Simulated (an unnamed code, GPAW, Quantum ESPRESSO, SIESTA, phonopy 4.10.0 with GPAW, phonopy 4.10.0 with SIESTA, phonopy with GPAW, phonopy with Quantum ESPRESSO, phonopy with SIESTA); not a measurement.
# MgB2 (P6/mmm): phonons from several programs, part 2 of 3

Wanted: supercells of MgB2 (P6/mmm) of one size, with several sources of forces.

Quantum ESPRESSO 7.5; DFT PBE, plane waves, GBRV ultrasoft pseudopotentials (first level; the others are named where they enter).

So far, highest frequency (cm⁻¹): step 5 (force constants by phonopy, Quantum ESPRESSO PBE (own cell)) 793.

### Step 7. Forces on displaced supercells, GPAW PBE (own cell)

Level of this step: DFT PBE, scalar-relativistic, plane waves, GPAW PAW setups (GPAW).

The input, forces.py:

```python
import os
import numpy as np
from ase.io import read, write
from gpaw import GPAW, PW, FermiDirac
from glob import glob
from ase.parallel import parprint, world

def calculator(label):
    return GPAW(mode=PW(650), xc='PBE', kpts={'size': (7, 7, 5), 'gamma': True}, occupations=FermiDirac(0.1),
                convergence={'forces': 1e-4, 'density': 1e-7}, maxiter=200, txt=label + '.txt')

forces = []
for name in sorted(glob('POSCAR-*')):
    atoms = read(name, format='vasp')
    atoms.calc = calculator(name.replace('POSCAR', 'disp'))
    forces.append(atoms.get_forces())
    parprint(name, 'energy', round(atoms.get_potential_energy(), 6), 'eV  largest force', round(float(abs(forces[-1]).max()), 5), 'eV/A', flush=True)
if world.rank == 0:
    np.save('forces.npy', np.array(forces))
```

The input, POSCAR:

```
Mg B 
 1.0000000000000000
     3.0744184867989741    0.0000000000000000    0.0000000000000000
    -1.5372092183994865    2.6625245258661816    0.0000000000000000
     0.0000000000000000    0.0000000000000000    3.5207387999999997
 Mg  B  
   1   2
Direct
  0.0000000000000000  0.0000000000000000  0.0000000000000000
  0.3333333333333333  0.6666666666666666  0.5000000000000000
  0.6666666666666666  0.3333333333333333  0.5000000000000000
```

The input, displace.py:

```python
import phonopy
from phonopy.interface.calculator import read_crystal_structure, write_supercells_with_displacements

cell, info = read_crystal_structure('POSCAR', interface_mode='vasp')
ph = phonopy.Phonopy(cell, supercell_matrix=[2, 2, 2], primitive_matrix='P')
ph.generate_displacements(distance=0.02)
write_supercells_with_displacements('vasp', ph.supercell, ph.supercells_with_displacements)
ph.save('phonopy_disp.yaml')
print(len(ph.supercells_with_displacements), 'displaced supercells of', len(ph.supercell), 'atoms')
```

On the command line:

```
python displace.py
mpirun -n 4 gpaw python forces.py
```

Log:

```text
POSCAR-001 energy -123.298541 eV  largest force 0.10816 eV/A
POSCAR-002 energy -123.297566 eV  largest force 0.20365 eV/A
```

Worked out from the results:

| Property | Result |
| --- | --- |
| net force left over, by displaced cell | 1.00e-5, 1.00e-5 eV/Å |

The largest force components lie between 0.11 and 0.20 eV/Å. The forces are taken at 650 eV, well under the cutoff of the relaxation, so they carry a larger basis error.

### Step 8. Force constants by phonopy, GPAW PBE (own cell)

The input, phonons.py:

```python
import numpy as np
import phonopy

ph = phonopy.load('phonopy_disp.yaml', produce_fc=False, is_nac=False)
f = np.load('forces.npy')
ph.forces = f - f.mean(axis=1, keepdims=True)
ph.produce_force_constants()
ph.symmetrize_force_constants()
ph.run_mesh([2, 2, 2], is_gamma_center=True)
for q, w, x in zip(ph.mesh.qpoints, ph.mesh.weights, ph.mesh.frequencies):
    print('q', np.round(q, 4), 'weight', w, 'THz', np.round(x, 3))
ph.run_mesh([15, 15, 15], is_gamma_center=True)
ph.run_thermal_properties(temperatures=[100, 300], cutoff_frequency=0.05)
for t, F, S, C in zip(*ph.thermal_properties.thermal_properties):
    print(f'T {t:.0f} K  F {F:.3f} kJ/mol  S {S:.3f} J/K/mol  Cv {C:.3f} J/K/mol')
```

On the command line:

```
python phonons.py
```

Log:

```text
q [0. 0. 0.] weight 1 THz [-0.     0.     0.     9.992  9.992 12.003 16.636 16.636 20.582]
q [-0.5  0.   0. ] weight 3 THz [ 7.593  7.872  9.962 12.707 13.748 14.71  21.608 21.672 22.559]
q [ 0.   0.  -0.5] weight 1 THz [ 6.76   6.76   6.886  6.886  9.288 11.525 16.029 16.029 18.921]
q [-0.5  0.  -0.5] weight 3 THz [ 7.718  8.112  9.223 13.812 14.519 15.566 22.086 22.477 22.587]
T 100 K  F 25.118 kJ/mol  S 3.759 J/K/mol  Cv 10.922 J/K/mol
T 300 K  F 21.308 kJ/mol  S 35.830 J/K/mol  Cv 49.679 J/K/mol
```

Numbers from this step:

| Item | Value |
| --- | --- |
| highest optical zone-centre mode (no LO-TO term) | 686.5 cm⁻¹ |
| lowest optical zone-centre mode | 333.3 cm⁻¹ |
| lowest mode on the q mesh (acoustic ones at the zone centre apart) | 225.5 cm⁻¹ |

No LO-TO term; unit eigenvectors of the mass-weighted matrix. Modes at Γ, with each element's share of the kinetic energy:

| mode | frequency (cm⁻¹) | Mg % | B % |
| --- | --- | --- | --- |
| 1 | 0.0 | 53 | 47 |
| 2 | 0.0 | 53 | 47 |
| 3 | 0.0 | 53 | 47 |
| 4 | 333.3 | 47 | 53 |
| 5 | 333.3 | 47 | 53 |
| 6 | 400.4 | 47 | 53 |
| 7 | 554.9 | 0 | 100 |
| 8 | 554.9 | 0 | 100 |
| 9 | 686.5 | 0 | 100 |

Frequencies (cm⁻¹) at each irreducible wavevector; negative means imaginary. Frequencies by wavevector:

| q (fractions) | star | mode 1 | mode 2 | mode 3 | mode 4 | mode 5 | mode 6 | mode 7 | mode 8 | mode 9 |
| --- | --- | --- | --- | --- | --- | --- | --- | --- | --- | --- |
| 0 0 0 | 1 | 0 | 0 | 0 | 333.3 | 333.3 | 400.4 | 554.9 | 554.9 | 686.5 |
| -0.5 0 0 | 3 | 253.3 | 262.6 | 332.3 | 423.9 | 458.6 | 490.7 | 720.8 | 722.9 | 752.5 |
| 0 0 -0.5 | 1 | 225.5 | 225.5 | 229.7 | 229.7 | 309.8 | 384.4 | 534.7 | 534.7 | 631.1 |
| -0.5 0 -0.5 | 3 | 257.4 | 270.6 | 307.6 | 460.7 | 484.3 | 519.2 | 736.7 | 749.7 | 753.4 |

Phonopy, no LO-TO term. The phonon branches at the labelled points (cm⁻¹):

| point | branch 1 | branch 2 | branch 3 | branch 4 | branch 5 | branch 6 | branch 7 | branch 8 | branch 9 |
| --- | --- | --- | --- | --- | --- | --- | --- | --- | --- |
| Γ | 0 | 0 | 0 | 333 | 333 | 400 | 555 | 555 | 686 |
| halfway | 185 | 208 | 278 | 384 | 392 | 512 | 610 | 644 | 685 |
| M | 253 | 263 | 332 | 424 | 459 | 491 | 721 | 723 | 752 |
| halfway | 264 | 271 | 323 | 426 | 479 | 531 | 711 | 732 | 748 |
| K | 265 | 302 | 302 | 448 | 448 | 622 | 701 | 701 | 765 |
| halfway | 207 | 230 | 290 | 392 | 432 | 539 | 589 | 671 | 705 |
| Γ | 0 | 0 | 0 | 333 | 333 | 400 | 555 | 555 | 686 |
| halfway | 120 | 120 | 206 | 305 | 305 | 400 | 545 | 545 | 659 |
| A | 226 | 226 | 230 | 230 | 310 | 384 | 535 | 535 | 631 |
| halfway | 242 | 267 | 276 | 364 | 426 | 526 | 587 | 644 | 682 |
| L | 258 | 271 | 308 | 461 | 484 | 519 | 737 | 750 | 753 |
| halfway | 270 | 271 | 304 | 486 | 514 | 534 | 725 | 735 | 777 |
| H | 269 | 293 | 293 | 498 | 498 | 623 | 711 | 711 | 797 |
| halfway | 251 | 273 | 275 | 422 | 436 | 551 | 575 | 679 | 703 |
| A | 226 | 226 | 230 | 230 | 310 | 384 | 535 | 535 | 631 |
| jump to L | 258 | 271 | 308 | 461 | 484 | 519 | 737 | 750 | 753 |
| halfway | 256 | 266 | 317 | 457 | 460 | 505 | 729 | 737 | 753 |
| M | 253 | 263 | 332 | 424 | 459 | 491 | 721 | 723 | 752 |
| jump to H | 269 | 293 | 293 | 498 | 498 | 623 | 711 | 711 | 797 |
| halfway | 267 | 297 | 297 | 474 | 474 | 623 | 706 | 706 | 781 |
| K | 265 | 302 | 302 | 448 | 448 | 622 | 701 | 701 | 765 |

The phonon branches as a text plot (rows in cm⁻¹):

```
    780 |           *                      *****            *****
    747 |     ****** ***               *****   **     ******
    714 |    ********  **             ***  ****  *       ********
    681 |** **       *  ** ****       **          *
    647 |  ** *       *  **    ****  *         ** **
    614 |  **       *  * **        ***       **    ***      *****
    581 | *  *     * *  * **        * *     *    ** *
    548 |*   **       ***   ********   **  *   ***  **
    515 |   *  *  *   **                 ******** *   ***
    481 |       **** *   *           *  ******** *    ** ******
    448 |     ***  **                 ****      ** *  ******   **
    415 |*** ******  ****   ****    **            **      **
    382 |  ***          ****    ****  *           * **
    349 |***              ***        *             **      *
    315 |     **********     ***  ***   *****        ******    **
    282 |   **    ** ** **      **  ****************  ***   ***
    249 |     **********        ** ********      ***********   **
    216 |  ***          ***    *  **                **
    183 |   *            *       *
    149 |  *              **  * *
    116 | **              *    *
     83 |**                * **
     50 |*                   *
     17 |                   *
         Γ      M   K       Γ     A      L   H       A|L  M|H   K
```

Phonopy on the run's constants, 21x21x17 mesh, Gaussian sigma 6.0 cm-1. Table of phonon density of states by wavenumber; read off at these points; values in 1/cm⁻¹/cell:

| wavenumber (cm⁻¹) | B | Mg |
| --- | --- | --- |
| 0.0 | 1.0e-5 | 1.0e-5 |
| 20.0 | 6.8e-6 | 6.8e-6 |
| 40.0 | 3.5e-5 | 4.5e-5 |
| 60.0 | 1.3e-4 | 1.5e-4 |
| 80.0 | 2.5e-4 | 3.1e-4 |
| 100.0 | 3.3e-4 | 4.5e-4 |
| 120.0 | 4.1e-4 | 5.9e-4 |
| 140.0 | 6.4e-4 | 0.00102 |
| 160.0 | 8.6e-4 | 0.00161 |
| 180.0 | 0.00102 | 0.00231 |
| 200.0 | 0.00133 | 0.00408 |
| 220.0 | 0.00151 | 0.00794 |
| 240.0 | 0.00163 | 0.0182 |
| 260.0 | 0.00201 | 0.0449 |
| 264.9 | 0.00205 | 0.0482 |
| 280.0 | 0.00135 | 0.0225 |
| 300.0 | 0.00216 | 0.0219 |
| 320.0 | 0.00238 | 0.0113 |
| 340.0 | 0.00269 | 0.00135 |
| 360.0 | 0.00329 | 6.8e-4 |
| 380.0 | 0.00485 | 6.6e-4 |
| 400.0 | 0.0143 | 0.00356 |
| 420.0 | 0.0157 | 0.00151 |
| 440.0 | 0.0136 | 9.4e-4 |
| 460.0 | 0.0166 | 9.2e-4 |
| 480.0 | 0.0134 | 6.3e-4 |
| 500.0 | 0.0127 | 1.8e-4 |
| 513.3 | 0.0149 | 1.9e-4 |
| 520.0 | 0.0137 | 1.3e-4 |
| 540.0 | 0.0126 | 9.9e-5 |
| 560.0 | 0.0128 | 6.2e-5 |
| 580.0 | 0.0123 | 4.4e-5 |
| 600.0 | 0.0117 | 7.2e-5 |
| 620.0 | 0.0126 | 7.2e-5 |
| 624.3 | 0.0131 | 8.0e-5 |
| 640.0 | 0.00922 | 5.0e-5 |
| 660.0 | 0.0104 | 6.2e-5 |
| 680.0 | 0.0135 | 9.5e-5 |
| 700.0 | 0.0164 | 1.1e-4 |
| 720.0 | 0.0206 | 1.3e-4 |
| 740.0 | 0.0262 | 1.4e-4 |
| 760.0 | 0.0145 | 1.4e-4 |
| 780.0 | 0.00338 | 5.5e-5 |
| 800.0 | 3.9e-4 | 7.5e-6 |
| 820.0 | 0 | 0 |

The highest mode goes from 793 cm⁻¹ in the first level to 797 cm⁻¹ in its own cell, of the same volume.

### Step 9. Side by side: Quantum ESPRESSO PBE GBRV ultrasoft 45 (own cell) and GPAW PBE 650 (own cell)

Modes are matched by rank at each shared wavevector, so modes of unlike symmetry can be paired where their order differs.

Worked out from the results:

```
root-mean-square difference             : 3.85 cm⁻¹
largest difference                      : 10.31 cm⁻¹
root-mean-square difference on the path : 2.9 cm⁻¹
largest difference on the path          : 10.4 cm⁻¹
```

The 12 of 33 modes that differ most. Frequencies side by side:

| q (reciprocal lattice) | mode | Quantum ESPRESSO PBE GBRV ultrasoft 45 (own cell) (cm⁻¹) | GPAW PBE 650 (own cell) (cm⁻¹) |
| --- | --- | --- | --- |
| 0 0 0 | 7 | 544.8 | 554.9 |
| 0 0 0 | 8 | 544.8 | 554.9 |
| 0 0 0 | 9 | 688.1 | 686.5 |
| -0.5 0 0 | 7 | 716.5 | 720.8 |
| -0.5 0 0 | 8 | 719.9 | 722.9 |
| 0 0 -0.5 | 3 | 228.4 | 229.7 |
| 0 0 -0.5 | 4 | 228.4 | 229.7 |
| 0 0 -0.5 | 7 | 524.4 | 534.7 |
| 0 0 -0.5 | 8 | 524.4 | 534.7 |
| 0 0 -0.5 | 9 | 632.8 | 631.1 |
| -0.5 0 -0.5 | 7 | 732.5 | 736.7 |
| -0.5 0 -0.5 | 8 | 746.9 | 749.7 |

Lines: Quantum ESPRESSO PBE GBRV ultrasoft 45 (own cell). The phonon branches at the labelled points (cm⁻¹):

| point | branch 1 | branch 2 | branch 3 | branch 4 | branch 5 | branch 6 | branch 7 | branch 8 | branch 9 |
| --- | --- | --- | --- | --- | --- | --- | --- | --- | --- |
| Γ | 0 | 0 | 0 | 333 | 333 | 399 | 545 | 545 | 688 |
| halfway | 185 | 208 | 277 | 384 | 392 | 512 | 612 | 638 | 680 |
| M | 253 | 262 | 332 | 424 | 459 | 492 | 716 | 720 | 752 |
| halfway | 263 | 270 | 323 | 427 | 480 | 531 | 708 | 731 | 744 |
| K | 264 | 302 | 302 | 448 | 448 | 624 | 699 | 699 | 761 |
| halfway | 206 | 229 | 289 | 391 | 432 | 538 | 590 | 665 | 700 |
| Γ | 0 | 0 | 0 | 333 | 333 | 399 | 545 | 545 | 688 |
| halfway | 119 | 119 | 205 | 304 | 304 | 398 | 535 | 535 | 661 |
| A | 225 | 225 | 228 | 228 | 309 | 383 | 524 | 524 | 633 |
| halfway | 242 | 267 | 275 | 364 | 426 | 526 | 589 | 637 | 677 |
| L | 257 | 270 | 308 | 461 | 484 | 520 | 732 | 747 | 753 |
| halfway | 269 | 271 | 304 | 486 | 514 | 534 | 722 | 735 | 773 |
| H | 268 | 293 | 293 | 498 | 498 | 624 | 709 | 709 | 793 |
| halfway | 250 | 273 | 274 | 422 | 436 | 550 | 576 | 674 | 699 |
| A | 225 | 225 | 228 | 228 | 309 | 383 | 524 | 524 | 633 |
| L | 257 | 270 | 308 | 461 | 484 | 520 | 732 | 747 | 753 |
| halfway | 255 | 266 | 317 | 457 | 460 | 506 | 724 | 734 | 753 |
| M | 253 | 262 | 332 | 424 | 459 | 492 | 716 | 720 | 752 |
| H | 268 | 293 | 293 | 498 | 498 | 624 | 709 | 709 | 793 |
| halfway | 266 | 297 | 297 | 474 | 474 | 624 | 704 | 704 | 777 |
| K | 264 | 302 | 302 | 448 | 448 | 624 | 699 | 699 | 761 |

The same for GPAW PBE 650 (own cell):

| point | branch 1 | branch 2 | branch 3 | branch 4 | branch 5 | branch 6 | branch 7 | branch 8 | branch 9 |
| --- | --- | --- | --- | --- | --- | --- | --- | --- | --- |
| Γ | 0 | 0 | 0 | 333 | 333 | 400 | 555 | 555 | 686 |
| M | 253 | 263 | 332 | 424 | 459 | 491 | 721 | 723 | 752 |
| K | 265 | 302 | 302 | 448 | 448 | 622 | 701 | 701 | 765 |
| Γ | 0 | 0 | 0 | 333 | 333 | 400 | 555 | 555 | 686 |
| A | 226 | 226 | 230 | 230 | 310 | 384 | 535 | 535 | 631 |
| L | 258 | 271 | 308 | 461 | 484 | 519 | 737 | 750 | 753 |
| H | 269 | 293 | 293 | 498 | 498 | 623 | 711 | 711 | 797 |
| A | 226 | 226 | 230 | 230 | 310 | 384 | 535 | 535 | 631 |
| L | 258 | 271 | 308 | 461 | 484 | 519 | 737 | 750 | 753 |
| M | 253 | 263 | 332 | 424 | 459 | 491 | 721 | 723 | 752 |
| H | 269 | 293 | 293 | 498 | 498 | 623 | 711 | 711 | 797 |
| K | 265 | 302 | 302 | 448 | 448 | 622 | 701 | 701 | 765 |

The first set of phonon branches as a text plot (rows in cm⁻¹):

```
    780 |                                  ****             ****
    747 |     **********               *****   **     ******    *
    714 |    * ******* **             *** *****  *     **********
    681 |** * *      *  ** ****        *         **
    647 |  ****       *  **    ****  **        ** *  *
    614 |  **       *  * **        ***       **    **       *****
    581 | ** *     * *  * **        * *     *    **
    548 |**  **   *   ***  *****   *   **  *   ***  **
    515 |   *  *      **        ***      ********    *****
    481 |       **** *   *           *  ***** **  *   **  *****
    448 |     ***  **   *             ****      ** *  ******   **
    415 |* * ******  ***    ****    **           ***      **
    382 | ****          ****    ****  *           * **
    349 |***              ***        *             **      *
    315 |     **********     ***  ***   *****        ******    **
    282 |   **    ** ** **      **  ****************  ***   ***
    249 |     **********        ** ********      ***********  ***
    216 |  ***          ***    *  **                **
    183 |   *            *       *
    149 |  *              **  * *
    116 | **              *    *
     83 |**                * **
     50 |*                   *
     17 |                   *
         Γ      M   K       Γ     A      L   H        L    H    K
```

Differences on the mesh leave out the acoustic modes at Γ and count each listed wavevector once.

The largest difference on the solved modes is 10.3 cm⁻¹, 1.3 % of the first level's highest frequency, between 524 and 535 cm⁻¹ as paired by rank.

### Step 10. Forces on displaced supercells, SIESTA PBE DZP

Strictly confined atomic orbitals (DZP) keep the basis small; forces then carry an error of the basis and a ripple from the real-space grid.

This step: DFT PBE, numerical atomic orbitals (DZP), PseudoDojo norm-conserving pseudopotentials converted to PSML (SIESTA 5.4.2).

The input, forces.py:

```python
import os
import numpy as np
from ase.io import read, write
from ase.units import Rydberg
from ase.calculators.siesta import Siesta
from ase.calculators.siesta.parameters import Species
from glob import glob

def calculator(label):
    return Siesta(label='siesta', directory=label, command='mpirun -n 4 siesta < PREFIX.fdf > PREFIX.out', xc='PBE', basis_set='DZP',
                  energy_shift=0.01 * Rydberg, mesh_cutoff=800 * Rydberg, spin='non-polarized', pseudo_path=os.path.abspath('pseudo'), symlink_pseudos=True,
                  species=[Species(symbol=e, basis_set='DZP', pseudopotential=e + '.psml') for e in ['Mg', 'B']],
                  fdf_arguments={'kgrid.MonkhorstPack': ['7 0 0 0.0', '0 7 0 0.0', '0 0 5 0.0'], 'SCF.DM.Tolerance': 1e-6, 'MaxSCFIterations': 200, 'SCF.MustConverge': True,
                                 'ElectronicTemperature': '0.1 eV', 'SCF.Mixer.Weight': 0.2, 'SCF.Mixer.History': 8, 'Diag.ParallelOverK': True,
                                 'Grid.CellSampling': ['0.5 0.5 0.0', '0.5 0.0 0.5', '0.0 0.5 0.5']})

forces = []
for name in sorted(glob('POSCAR-*')):
    atoms = read(name, format='vasp')
    atoms.calc = calculator(name.replace('POSCAR', 'disp'))
    forces.append(atoms.get_forces())
    print(name, 'energy', round(atoms.get_potential_energy(), 6), 'eV  largest force', round(float(abs(forces[-1]).max()), 5), 'eV/A', flush=True)
np.save('forces.npy', np.array(forces))
```

The input, POSCAR:

```
Mg B 
 1.0000000000000000
     3.0737129757844994    0.0000000000000000    0.0000000000000000
    -1.5368564878922497    2.6619135209712401    0.0000000000000000
     0.0000000000000000    0.0000000000000000    3.5223973000000002
 Mg  B  
   1   2
Direct
  0.0000000000000000  0.0000000000000000  0.0000000000000000
  0.3333333333333333  0.6666666666666666  0.4999999999999999
  0.6666666666666666  0.3333333333333333  0.4999999999999999
```

displace.py is that of step 7.

On the command line:

```
python displace.py
python forces.py
```

Log:

```text
POSCAR-001 energy -14202.769222 eV  largest force 0.12561 eV/A
POSCAR-002 energy -14202.768275 eV  largest force 0.2297 eV/A
```

Worked out from the results:

```yaml
net_force_left_over_by_displaced_cell: 2.60e-4, 4.10e-4 eV/Å
```

The largest force components lie between 0.13 and 0.23 eV/Å.

### Step 11. From forces to phonons, SIESTA PBE DZP

phonons.py is that of step 8.

On the command line:

```
python phonons.py
```

Log:

```text
q [0. 0. 0.] weight 1 THz [-0.    -0.     0.    10.405 10.405 13.    18.875 18.875 20.498]
q [-0.5  0.   0. ] weight 3 THz [ 7.852  8.501 10.493 12.947 13.483 14.724 22.995 23.212 23.728]
q [ 0.   0.  -0.5] weight 1 THz [ 7.006  7.006  7.233  7.233  9.817 11.53  18.35  18.35  18.694]
q [-0.5  0.  -0.5] weight 3 THz [ 8.05   8.731  9.405 13.657 14.89  15.315 23.267 23.841 24.244]
T 100 K  F 26.240 kJ/mol  S 3.382 J/K/mol  Cv 10.072 J/K/mol
T 300 K  F 22.659 kJ/mol  S 34.045 J/K/mol  Cv 48.233 J/K/mol
```

Worked out from the results:

- highest optical zone-centre mode (no LO-TO term): 683.7 cm⁻¹
- lowest optical zone-centre mode: 347.1 cm⁻¹
- lowest mode on the q mesh (acoustic ones at the zone centre apart): 233.7 cm⁻¹

No LO-TO term; unit eigenvectors of the mass-weighted matrix. Modes at Γ, with each element's share of the kinetic energy:

| mode | frequency (cm⁻¹) | Mg % | B % |
| --- | --- | --- | --- |
| 1 | 0.0 | 53 | 47 |
| 2 | 0.0 | 53 | 47 |
| 3 | 0.0 | 53 | 47 |
| 4 | 347.1 | 47 | 53 |
| 5 | 347.1 | 47 | 53 |
| 6 | 433.6 | 47 | 53 |
| 7 | 629.6 | 0 | 100 |
| 8 | 629.6 | 0 | 100 |
| 9 | 683.7 | 0 | 100 |

Frequencies (cm⁻¹) at each irreducible wavevector; negative means imaginary. Frequencies by wavevector:

| q (fractions) | star | mode 1 | mode 2 | mode 3 | mode 4 | mode 5 | mode 6 | mode 7 | mode 8 | mode 9 |
| --- | --- | --- | --- | --- | --- | --- | --- | --- | --- | --- |
| 0 0 0 | 1 | 0 | 0 | 0 | 347.1 | 347.1 | 433.6 | 629.6 | 629.6 | 683.7 |
| -0.5 0 0 | 3 | 261.9 | 283.6 | 350 | 431.9 | 449.8 | 491.1 | 767 | 774.3 | 791.5 |
| 0 0 -0.5 | 1 | 233.7 | 233.7 | 241.3 | 241.3 | 327.5 | 384.6 | 612.1 | 612.1 | 623.6 |
| -0.5 0 -0.5 | 3 | 268.5 | 291.2 | 313.7 | 455.6 | 496.7 | 510.8 | 776.1 | 795.3 | 808.7 |

The highest mode goes from 793 cm⁻¹ in the first level to 863 cm⁻¹ in the same cell.

(Part 2 of 3 ends here.)

[Host names and launcher messages were left out of these logs when they were recorded.]

[Logs are printed without paths, hosts, clocks, repeated set-up lines and the standing remarks that a program may print on its own settings, such as how far it seeks lower states.]

[Hosts, paths, dates, database ids (printed as entryN), source tags and the programs' standing remarks are cut or masked in the printed files.]
